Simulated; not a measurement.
# The gap of SnS2 (P6_3mc): a ladder of methods and an error budget

The study climbs from cheap functionals to G0W0 on SnS2 (P6_3mc) and then asks what each convergence step is worth.

Calculated with an electronic-structure code; density functionals, hybrids, G0W0, plane waves, PAW.

## (1) The starting structure

The structure is hexagonal, space group P6_3mc (No. 186). Conventional cell: a = 3.676 Å, b = 3.676 Å, c = 12.339 Å, α = 90.00°, β = 90.00°, γ = 120.00°. Nearest to Sn lie 6 S at 2.58 Å. Nearest to S lie 3 Sn at 2.58 Å. Nearest to S lie 3 Sn at 2.58 Å. Farther neighbours and most contacts between anions are not listed.

Structure file:

```cif
data_structure
_symmetry_space_group_name_H-M 'P 1'
_symmetry_Int_Tables_number 1
_cell_length_a 3.6758
_cell_length_b 3.6758
_cell_length_c 12.3389
_cell_angle_alpha 90.000
_cell_angle_beta 90.000
_cell_angle_gamma 120.000
_cell_volume 144.39
loop_
_atom_site_label
_atom_site_type_symbol
_atom_site_fract_x
_atom_site_fract_y
_atom_site_fract_z
_atom_site_occupancy
Sn1 Sn 0.33333 0.66667 0.62501 1
Sn2 Sn 0.66667 0.33333 0.12501 1
S3 S 0.66667 0.33333 0.74340 1
S4 S 0.33333 0.66667 0.24340 1
S5 S 0.00000 0.00000 0.00659 1
S6 S 0.00000 0.00000 0.50659 1
```

The cell and positions are those that the Materials Project relaxed with its own functionals (PBE, PBE+U or r2SCAN), kept fixed. This is not the form that SnS2 usually takes at ambient conditions.

## (2) LDA bands

The cheap functional maps the bands first; the places of the edges decide which points the dearer methods must see.

This step: DFT, LDA, plane waves, PAW; PAW set soft_1.

File input.yaml:

```yaml
crystal:
  lattice:
    - [3.6758468805, 0.0, 0.0]
    - [-1.8379234402, 3.1833767789, 0.0]
    - [0.0, 0.0, 12.33894862]
  atoms:
    - { symbol: Sn, position: [0.33333333, 0.66666667, 0.62501007] }
    - { symbol: Sn, position: [0.66666667, 0.33333333, 0.12501007] }
    - { symbol: S, position: [0.66666667, 0.33333333, 0.74340412] }
    - { symbol: S, position: [0.33333333, 0.66666667, 0.24340412] }
    - { symbol: S, position: [0.0, 0.0, 0.00658781] }
    - { symbol: S, position: [0.0, 0.0, 0.50658781] }
kpoints:
  mp_grid: { grid: [12, 12, 2] }
  band_path:
    path:
      - [[0.0, 0.0, 0.0], [0.5, 0.0, 0.0], [0.33333333, 0.33333333, 0.0], [0.0, 0.0, 0.0], [0.0, 0.0, 0.5], [0.5, 0.0, 0.5], [0.33333333, 0.33333333, 0.5], [0.0, 0.0, 0.5]]
      - [[0.5, 0.0, 0.5], [0.5, 0.0, 0.0]]
      - [[0.33333333, 0.33333333, 0.5], [0.33333333, 0.33333333, 0.0]]
    npoints: 10
hamiltonian:
  xc: lda
  pseudopotentials: { kind: paw, paw: { folder: soft_1 }, xc_functional: pbe }
scf:
  occupations: { method: fermi_dirac, width: 0.02 }
  n_extra_bands: 6
output:
  eigenvalues: true
  write_density: true
  write_potential: true
  elf: true
  volumetric_format: npy
```

On the command line:

```sh
$ dft run input.yaml --threads 4 --pin off --max-ram 138240MiB --backend cuda --events-out ev --progress --plain --runs-dir out --devices 1 --max-vram 26GiB
```

Numbers of over 12 decimals in the logs are rounded to 6 here.

The log of the run:

```text
scf.n_extra_bands = 6 over 26 filled bands (N_el = 52.0): the run solves 32 bands
GPUs: using 1 of 1 available (devices: 1).
Engine: dft, x86_64-unknown-linux-gnu
Pseudopotentials: kind: paw
Pseudopotential: Sn, paw, valence charge 14, recommended cutoff 420 eV (normal), soft_1/Sn.paw
Pseudopotential: S, paw, valence charge 6, recommended cutoff 420 eV (normal), soft_1/S.paw
Functional definition: SPW92
  exchange = slater_x
  correlation = pw_c
device memory: the entry about to start is reckoned to put 3.1 GiB on a device that reports 46.6 GiB free (of which the cap on the GPU budget leaves the run 26.0 GiB)
GPU FFT provider: cuFFT
GPU libraries: cuBLAS 13.8.2, cuFFT 12.4.0, cuSOLVER 12.3.4
Crystal: 6 atoms, lattice volume = 144.386 Å³
Basis set: ecut = 420 eV, 2837 PW (Γ)
Bands: 32, of which v1, the nominal top of the filled ones, is band 26 counted from 1 (25 counted from 0)
Symmetry: 12 space group operations
Space group: P63mc (ITA 186), of the structure as read, at distance tolerance 5.2e-5 Å
k-points: 38 of 288
Non-local potential: Sn, projectors of the file, l = 0: 2, l = 1: 2, l = 2: 2, l = 3: 1
Non-local potential: S, projectors of the file, l = 0: 2, l = 1: 2, l = 2: 1
PAW form: soft (Blöchl's): semilocal exchange-correlation on the pseudo side does not see the compensation charge
PAW frozen core: Sn, regenerated for the run's functional, and the local potential with it (the file was generated under x = pbe(κ = 0.804, μ = 0.219515), c = pbe(β = 0.066725))
PAW frozen core: S, regenerated for the run's functional, and the local potential with it (the file was generated under x = pbe(κ = 0.804, μ = 0.219515), c = pbe(β = 0.066725))
PAW one-centre angular grid: Sn, 590 points (default); XC on 64 Gauss nodes
PAW one-centre angular grid: S, 110 points (default); XC on 64 Gauss nodes
Initial density: superposition of atomic densities (chi_scale 0.1, normalization cell, long waves kept (reshape's long-wave potential 0.10 eV rms))
Initial wavefunctions: pseudopotential atomic-orbital guess
GPU buffer pool allocated for 56250 grid points (all kernels)
GPU transforms: local potential and band sums: pruned to the plane-wave sphere, on 25×25×90
Functional: x = slater, c = lda
SCF iter   1: F=—  HF=-15240.146940 eV  |F-HF|=—  |Δ(HF+E_count)|=         —  Δρ=2.88e-2  dr2=1.63e0  ethr=3.10e-3  ⟨swp⟩=8.6  Hψ=6398  notcnv=0
preconditioner: auto → Resta (q_TF=auto, 2.301 Å⁻¹)  ε∞=3.1  [insulator: Δε(μ)=1.400 eV  Ē_g=15.509 eV  σ=0.020 eV  W_gap=1.00  n_scr=38 (ndim 8)  ℏωp=22.3 eV  f_vac=0.025  D(μ)=0.00/eV (n_scr^D=0)  ε∞_Penn≈3.1]
SCF iter   2: F=—  HF=-15239.708858 eV  |F-HF|=—  |Δ(HF+E_count)|=   4.38e-1  Δρ=1.46e-2  dr2=3.23e-1  ethr=3.10e-3  ⟨swp⟩=2.6  Hψ=1731  notcnv=0  defer=76
SCF iter   3: F=—  HF=-15239.636729 eV  |F-HF|=—  |Δ(HF+E_count)|=   7.21e-2  Δρ=3.03e-3  dr2=1.25e-2  ethr=6.21e-4  ⟨swp⟩=3.0  Hψ=1873  notcnv=0  defer=76
SCF iter   4: F=—  HF=-15239.636073 eV  |F-HF|=—  |Δ(HF+E_count)|=   6.56e-4  Δρ=1.10e-3  dr2=3.14e-3  ethr=2.41e-5  ⟨swp⟩=3.3  Hψ=2678  notcnv=0  defer=76
SCF iter   5: F=—  HF=-15239.634855 eV  |F-HF|=—  |Δ(HF+E_count)|=   1.22e-3  Δρ=3.83e-4  dr2=5.00e-4  ethr=6.03e-6  ⟨swp⟩=2.3  Hψ=2131  notcnv=0  defer=76
SCF iter   6: F=—  HF=-15239.634788 eV  |F-HF|=—  |Δ(HF+E_count)|=   6.70e-5  Δρ=2.45e-4  dr2=2.09e-4  ethr=9.62e-7  ⟨swp⟩=3.2  Hψ=2138  notcnv=0  defer=76
SCF iter   7: F=—  HF=-15239.634760 eV  |F-HF|=—  |Δ(HF+E_count)|=   2.77e-5  Δρ=1.26e-4  dr2=5.03e-5  ethr=4.03e-7  ⟨swp⟩=2.1  Hψ=1384  notcnv=0  defer=76
SCF iter   8: F=—  HF=-15239.634790 eV  |F-HF|=—  |Δ(HF+E_count)|=   2.92e-5  Δρ=2.09e-5  dr2=1.35e-6  ethr=9.68e-8  ⟨swp⟩=2.0  Hψ=1651  notcnv=0  defer=76
SCF iter   9: F=-15239.634789 eV  HF=-15239.634789 eV  |F-HF|=4.01e-8  |Δ(HF+E_count)|=   3.27e-7  Δρ=3.20e-6  dr2=5.04e-8  ethr=1.92e-10  ⟨swp⟩=10.3  Hψ=5115  notcnv=0
SCF 1 converged in 9 iterations: F = -15239.634789 eV  dr2 = 5.04e-8
[...]
device memory: the entry about to start is reckoned to put 4.7 GiB on a device that reports 46.8 GiB free (of which the cap on the GPU budget leaves the run 26.0 GiB)
NSCF: frozen V_eff on 93 k-points, pencils in batches of 32, up to order 144
SCF converged after 9 iterations
Free energy (F): -15239.634789 eV
Harris-Foulkes:  -15239.634789 eV  (|F-HF|=4.01e-8)
Internal energy: -15239.634789 eV  (E = F + TS)
E sigma→0 (E₀):  -15239.634789 eV
Fermi energy:    6.033849 eV
--- Per-component energies (eV) ---
  E_band       = -286.979615
  E_kinetic    = 760.898124
  E_local      = -3855.833756  (includes V_loc(G=0)·N_el)
  E_nonlocal   = 442.182668
  E_hartree    = 1777.530163
  E_xc         = -600.120484
  E_vxc        = -490.996348  (∫ρ·V_xc dr)
  E_paw        = -10762.741368  (= ΣΔE_a)
  E_vpaw       = -698.301045  (= ΣTr[D̂ρ^β])
  E_aug_tail   = 0.000556  (compensation charges beyond the density's cutoff)
  E_ewald      = -3003.013266
  E_core_change = 1.462573  (= ΣΔE_core)
  E_smearing   = -0.000000  (= −TS)
  E_closure    = 0.000000  (closes the sum)
  Σ components = -15239.634789   (vs F -15239.634789, Δ=0.00e0)
--- Band table (eV; the first three rows and the last of 38) ---
  k-point 0: bands = [... 22 lower, 5.1869, 5.2620, 5.2620, 5.3460, 7.1614, 8.1812, 8.9061, 8.9873, ... 2 higher]
  k-point 1: bands = [... 22 lower, 5.2272, 5.2272, 5.2272, 5.2272, 7.7694, 7.7694, 8.9459, 8.9459, ... 2 higher]
  k-point 2: bands = [... 22 lower, 4.9476, 5.2549, 5.3450, 5.3504, 7.6276, 8.3052, 9.3246, 9.3955, ... 2 higher]
  k-point 37: bands = [... 22 lower, 4.7209, 4.7209, 4.7226, 4.7226, 7.9292, 7.9292, 11.4093, 11.4093, ... 2 higher]
```

Elapsed: 4.4 s, on 1 × NVIDIA H100 80GB HBM3 (shared by 3 runs) with 4 threads of AMD EPYC 7R13 (Zen 3), shared host; peak memory 0.96 GiB; 5.5 s of CPU time.

This step gave:

| Quantity | Value |
| --- | --- |
| filled bands | 26 |
| gap | 1.214 eV |
| valence top at | k = (0.133, 0.133, 0.000) |
| conduction bottom at | M |
| least direct gap | 1.438 eV |

The gap is indirect, with the least direct gap 0.22 eV higher.

Electronic bands along the path, in eV, zero at the top of the highest nominally filled band:

| point | band 23 | band 24 | band 25 | band 26 | band 27 | band 28 | band 29 | band 30 |
| --- | --- | --- | --- | --- | --- | --- | --- | --- |
| Γ | -0.23 | -0.15 | -0.15 | -0.07 | 1.75 | 2.77 | 3.49 | 3.57 |
| halfway | -1.12 | -0.22 | -0.10 | -0.06 | 2.27 | 2.51 | 4.47 | 4.98 |
| M | -0.73 | -0.43 | -0.31 | -0.22 | 1.21 | 1.52 | 4.39 | 4.67 |
| halfway | -0.95 | -0.84 | -0.42 | -0.36 | 2.10 | 2.26 | 5.39 | 5.61 |
| K | -1.05 | -0.73 | -0.73 | -0.33 | 2.59 | 2.59 | 5.45 | 5.87 |
| halfway | -1.00 | -0.71 | -0.67 | -0.02 | 2.61 | 2.82 | 5.26 | 5.44 |
| Γ | -0.23 | -0.15 | -0.15 | -0.07 | 1.75 | 2.77 | 3.49 | 3.57 |
| halfway | -0.21 | -0.21 | -0.16 | -0.16 | 1.97 | 2.66 | 3.51 | 3.56 |
| A | -0.19 | -0.19 | -0.19 | -0.19 | 2.36 | 2.36 | 3.53 | 3.53 |
| halfway | -0.49 | -0.49 | -0.14 | -0.14 | 2.39 | 2.39 | 4.73 | 4.73 |
| L | -0.61 | -0.61 | -0.33 | -0.33 | 1.44 | 1.44 | 4.48 | 4.48 |
| halfway | -0.86 | -0.86 | -0.46 | -0.46 | 2.20 | 2.20 | 5.50 | 5.50 |
| H | -0.69 | -0.69 | -0.69 | -0.69 | 2.52 | 2.52 | 6.00 | 6.00 |
| halfway | -1.00 | -1.00 | -0.20 | -0.20 | 2.72 | 2.72 | 5.25 | 5.25 |
| A | -0.19 | -0.19 | -0.19 | -0.19 | 2.36 | 2.36 | 3.53 | 3.53 |
| jump to L | -0.61 | -0.61 | -0.33 | -0.33 | 1.44 | 1.44 | 4.48 | 4.48 |
| halfway | -0.72 | -0.41 | -0.40 | -0.25 | 1.29 | 1.51 | 4.41 | 4.60 |
| M | -0.73 | -0.43 | -0.31 | -0.22 | 1.21 | 1.52 | 4.39 | 4.67 |
| jump to H | -0.69 | -0.69 | -0.69 | -0.69 | 2.52 | 2.52 | 6.00 | 6.00 |
| halfway | -0.94 | -0.71 | -0.71 | -0.44 | 2.55 | 2.55 | 5.63 | 5.93 |
| K | -1.05 | -0.73 | -0.73 | -0.33 | 2.59 | 2.59 | 5.45 | 5.87 |

ELF in the ac plane at fractional y = 0.333, with atoms of Sn and S within 0.2 Å of it. It is the smooth field of the valence electrons, not physical close to the nuclei.

Ten even steps from '0' (0.00) to '9' (0.91), each cell a mean:
```
67887521000124
45664210000002
01110000111100
10000246888753
41003699999998
62014798423798
53124798412698
32223578888876
22222234454432
33333211000112
56766421000013
78887531000024
67887521000024
45554310000012
00000000000000
11221100000000
56765420000013
77887532100124
67777542222235
44444332111223
22112221000022
32222221000122
56665432222234
77777642111235
```
Columns run along a (3.7 Å), rows up along c (12.3 Å). Atoms in or near the plane, at fractional coordinates: Sn at (0.67, 0.13), S at (0.67, 0.74).

Electrostatic potential energy in the ac plane at fractional y = 0.333, with atoms of Sn and S within 0.2 Å of it. With pseudopotentials it is smooth inside the atoms' cores, unlike the true potential.

Values in eV, 24 rows by 14 columns, each cell a mean:
```
  9   7   7   7   8   9  10  10  10  10  10  10  10  10
 11  10  10  10  11  11  11  12  12  12  12  12  11  11
 12  12  12  12  12  12  12  12  12  12  12  12  12  12
 12  12  12  12  12  12  11  10   9   9   9  10  11  11
 11  11  11  11  11   9   6  -1 -10 -13 -12  -4   4   8
  8  10  10  10   9   6  -6 -22 -26 -26 -26 -25 -14   2
  7   8   8   8   8   5  -6 -22 -26 -26 -26 -25 -13   2
  5   4   3   3   4   5   4  -1  -9 -12 -11  -4   3   5
  2  -2  -4  -3   0   4   6   7   7   7   7   7   7   5
  3   0  -2  -1   1   4   7   8   9   9   9   9   8   6
  6   4   3   4   5   7   8   9  10  10  10  10   9   8
  7   5   4   4   6   8   9  10  11  11  11  10  10   9
  9   7   7   7   8   9  10  11  11  11  11  11  11  10
 11  11  10  10  11  11  11  12  12  12  12  12  12  11
 12  12  12  12  12  12  12  12  12  12  12  12  12  12
 12  12  11  12  12  12  12  12  12  12  12  12  12  12
 10  10   9   9  10  11  11  11  11  11  11  11  11  11
  8   6   5   5   7   8   9   9   9   9   9   9   9   9
  7   6   5   5   6   7   6   4   1   0   0   3   5   7
  6   7   8   7   6   3  -6 -17 -20 -18 -19 -19 -10   0
  4   7   8   8   5  -2 -19 -18   4  10   9 -10 -22 -10
  4   7   8   8   6  -1 -16 -21  -6   2  -1 -17 -20  -7
  6   7   7   7   7   5   1  -7 -14 -17 -16 -10  -2   4
  7   5   4   5   6   8   8   7   6   5   5   6   7   8
```
Columns run along a (3.7 Å; values clipped at the 3rd and 97th percentile), rows up along c (12.3 Å). Atoms in or near the plane, at fractional coordinates: Sn at (0.67, 0.13), S at (0.67, 0.74).

## (3) LDA+SOC

The many-body steps leave out spin-orbit coupling, so its effect is taken from a two-component run, with twice the bands.

This step: DFT, LDA with spin-orbit coupling, plane waves, PAW; PAW set soft_1.

input.yaml, the sections that differ from step 2:

```yaml
kpoints:
  mp_grid: { grid: [12, 12, 2] }
  band_path:
    path:
      - [0.0, 0.0, 0.0]
      - [0.5, 0.0, 0.0]
      - [0.33333333, 0.33333333, 0.0]
      - [0.0, 0.0, 0.5]
      - [0.5, 0.0, 0.5]
      - [0.33333333, 0.33333333, 0.5]
      - [0.133333332, 0.133333332, 0.0]
    npoints: 1
hamiltonian:
  xc: lda
  pseudopotentials: { kind: paw_fr, paw: { folder: soft_1 }, xc_functional: pbe }
scf:
  occupations: { method: fermi_dirac, width: 0.02 }
  n_extra_bands: 12
magnetization:
  noncollinear: true
  spin_orbit: true
# crystal, output: as in step 2
```

The log of the run:

```text
[...]
GPUs: using 1 of 1 available (devices: 1).
[...]
non-collinear run that drives no moment, with spin-orbit: no starting moment large enough to seed its density (crystal.atoms[].spin), no starting occupations that ask for one, no magnetisation constraint and no magnetic field, so the semilocal B_xc is pinned to zero
[...]
GPU FFT provider: cuFFT
[...]
k-point 0: bands = [... 48 lower, 5.2840, 5.2840, 5.3538, 5.3538, 7.1645, 7.1645, 8.1846, 8.1846, ... 8 higher]
  k-point 1: bands = [... 48 lower, 5.2496, 5.2496, 5.2496, 5.2496, 7.7722, 7.7722, 7.7722, 7.7722, ... 8 higher]
  k-point 2: bands = [... 48 lower, 5.3259, 5.3261, 5.3702, 5.3711, 7.6299, 7.6306, 8.3054, 8.3077, ... 8 higher]
  k-point 37: bands = [... 48 lower, 4.7259, 4.7259, 4.7273, 4.7273, 7.9290, 7.9290, 7.9325, 7.9325, ... 8 higher]
[key lines of the parts left out:]
SCF converged after 9 iterations
Magnetization: |M| = 0.0000 μB,  M = (+0.0000, +0.0000, +0.0000) μB
Free energy (F): -15243.749850 eV
Fermi energy:    6.036597 eV
```

Run time: 8.5 s. Hardware: 1 × NVIDIA H100 80GB HBM3 (shared by 3 runs) with 4 threads; peak memory 1.1 GiB.

Numbers from this step:

```
gap                  : 1.217 eV
valence top at       : k = (0.133, 0.133, 0.000)
conduction bottom at : M
least direct gap     : 1.437 eV
```

The gap is that of LDA.

## (4) HSE06

The screened hybrid is the usual rung above semilocal functionals: a quarter of exact exchange, cut off beyond a few ångström.

This step: DFT, HSE06, plane waves, PAW; PAW set soft_1.

input.yaml: that of step 3 with these lines changed.

```diff
@@ -13,3 +13,3 @@
 kpoints:
-  mp_grid: { grid: [12, 12, 2] }
+  mp_grid: { grid: [6, 6, 2] }
   band_path:
@@ -25,15 +25,8 @@
 hamiltonian:
-  xc: lda
-  pseudopotentials: { kind: paw_fr, paw: { folder: soft_1 }, xc_functional: pbe }
+  xc: hse06
+  pseudopotentials: { kind: paw, paw: { folder: soft_1 } }
 scf:
-  occupations: { method: fermi_dirac, width: 0.02 }
-  n_extra_bands: 12
-magnetization:
-  noncollinear: true
-  spin_orbit: true
+  occupations: { method: fixed }
+  n_extra_bands: 6
 output:
   eigenvalues: true
-  write_density: true
-  write_potential: true
-  elf: true
-  volumetric_format: npy
```

The log of the run:

```text
[...]
GPUs: using 1 of 1 available (devices: 1).
[...]
davidson cushion auto → on  (no smearing: the cushion is to keep the highest requested band from converging to the state above it; pin scf.eigensolver.cushion to override)
[...]
GPU FFT provider: cuFFT
GPU libraries: cuBLAS 13.8.2, cuFFT 12.4.0, cuSOLVER 12.3.4
Crystal: 6 atoms, lattice volume = 144.386 Å³
Basis set: ecut = 420 eV, 2837 PW (Γ)
[...]
Fermi energy:    5.024672 eV
[...]
--- Band table (eV; the first three rows and the last of 14) ---
  k-point 0: bands = [... 22 lower, 4.8043, 4.8834, 4.8834, 4.8929, 7.9428, 8.9348, 9.6697, 9.7608, ... 2 higher]
  k-point 1: bands = [... 22 lower, 4.8468, 4.8468, 4.8468, 4.8468, 8.5047, 8.5047, 9.7142, 9.7142, ... 2 higher]
  k-point 2: bands = [... 22 lower, 3.9239, 4.8952, 4.8990, 5.0247, 8.8345, 8.9520, 10.5426, 10.8451, ... 2 higher]
  k-point 13: bands = [... 22 lower, 4.2763, 4.2763, 4.2764, 4.2764, 8.6556, 8.6556, 12.3244, 12.3244, ... 2 higher]
[key lines of the parts left out:]
Free energy (F): -15669.509097 eV
```

Wall time 25 s (1 × NVIDIA H100 80GB HBM3 (shared by 3 runs) with 4 threads); peak memory 1.2 GiB.

This step gave:

| Property | Result |
| --- | --- |
| gap | 2.244 eV |
| valence top at | k = (0.000, 0.167, 0.000) |
| conduction bottom at | M |
| least direct gap | 2.466 eV |

The gap stands +1.03 eV against LDA, and the valence top moves to (0.000, 0.167, 0.000).

## (5) PBE0

PBE0 keeps its quarter of exact exchange at all distances, which suits crystals with ε∞ near 4 best.

This step: DFT, PBE0, plane waves, PAW; PAW set soft_1.

input.yaml: that of step 4 with these lines changed.

```diff
@@ -25,3 +25,3 @@
 hamiltonian:
-  xc: hse06
+  xc: pbe0
   pseudopotentials: { kind: paw, paw: { folder: soft_1 } }
```

The log of the run:

```text
[...]
GPUs: using 1 of 1 available (devices: 1).
[...]
GPU FFT provider: cuFFT
GPU libraries: cuBLAS 13.8.2, cuFFT 12.4.0, cuSOLVER 12.3.4
Crystal: 6 atoms, lattice volume = 144.386 Å³
Basis set: ecut = 420 eV, 2837 PW (Γ)
Bands: 32, of which v1, the nominal top of the filled ones, is band 26 counted from 1 (25 counted from 0)
Symmetry: 12 space group operations
[...]
k-points: 14 of 72
[...]
Fermi energy:    4.664641 eV
[...]
--- Band table (eV; the first three rows and the last of 14) ---
  k-point 0: bands = [... 22 lower, 4.4438, 4.5188, 4.5243, 4.5243, 8.2472, 9.2705, 10.0029, 10.0943, ... 2 higher]
  k-point 1: bands = [... 22 lower, 4.4871, 4.4871, 4.4871, 4.4871, 8.8248, 8.8248, 10.0477, 10.0477, ... 2 higher]
  k-point 2: bands = [... 22 lower, 3.5424, 4.5235, 4.5317, 4.6646, 9.1763, 9.2985, 10.8838, 11.1962, ... 2 higher]
  k-point 13: bands = [... 22 lower, 3.8919, 3.8919, 3.8924, 3.8924, 9.0164, 9.0164, 12.6933, 12.6933, ... 2 higher]
[key lines of the parts left out:]
Free energy (F): -15668.785277 eV
```

It took 21 s on 1 × NVIDIA H100 80GB HBM3 (shared by 3 runs) with 4 threads; peak memory 1.2 GiB.

This step gave:

| Quantity | Value |
| --- | --- |
| gap | 2.935 eV |
| valence top at | k = (0.000, 0.167, 0.000) |
| conduction bottom at | M |
| least direct gap | 3.164 eV |

The gap stands +1.72 eV against LDA, and the valence top moves to (0.000, 0.167, 0.000).

(Part 1 of 3 ends here.)

[Paths, hosts, dates, memory and timing lines, banners, echoed tables and standing remarks are left out of the program output.]

[Logs are printed without paths, hosts, clocks, repeated set-up lines and the standing remarks that a program may print on its own settings, such as how far it seeks lower states.]

[Runs of the session that timed out or met a known fault of the program may be left out.]

[Cells called generated may have been cut or substituted from an entry of the Crystallography Open Database or the Materials Project.]

[Hosts, paths, dates, database ids (printed as entryN), source tags and the programs' standing remarks are cut or masked in the printed files.]
